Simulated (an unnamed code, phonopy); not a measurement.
# Calculated records

```
BaO (Fm-3m): a volume series of phonon spectra
1.0
     0.00000    2.71709    2.71709
     2.71709    0.00000    2.71709
     2.71709    2.71709    0.00000
Ba O
1 1
Direct
  0.00000 0.00000 0.00000
  0.50000 0.50000 0.50000
# method: DFT LDA, scalar-relativistic, plane waves, PAW; PAW set soft_1
# program: the unnamed code and phonopy 4.10.0
# settings of one run: cutoff 420 eV, 8×8×8 k-mesh, fixed occupations, search for lower states off, 4×4×4 q-mesh, PAW set soft 1
# cost: 14 runs, 3.5 min in all on 8 threads of Arm Neoverse V1, shared host (the runs of this entry)
# notes: The database entry behind the starting cell differs from later determinations by our own check (about 0.7 % short).
# volume expansion coefficient at 300 K: 51.24 1e-6/K
# isothermal bulk modulus at 300 K: 71.14 GPa
# C_P at 300 K: 24.27 J/mol-atom/K
# Grüneisen parameter at 300 K: 1.896
# mean mode Grüneisen parameter at 300 K: 1.68
```

[Logs are printed without paths, hosts, clocks, repeated set-up lines and the standing remarks that a program may print on its own settings, such as how far it seeks lower states.]

[Hosts, paths, dates, database ids (printed as entryN), source tags and the programs' standing remarks are cut or masked in the printed files.]

[A step with changed settings may run another functional than the one named; its input shows which.]
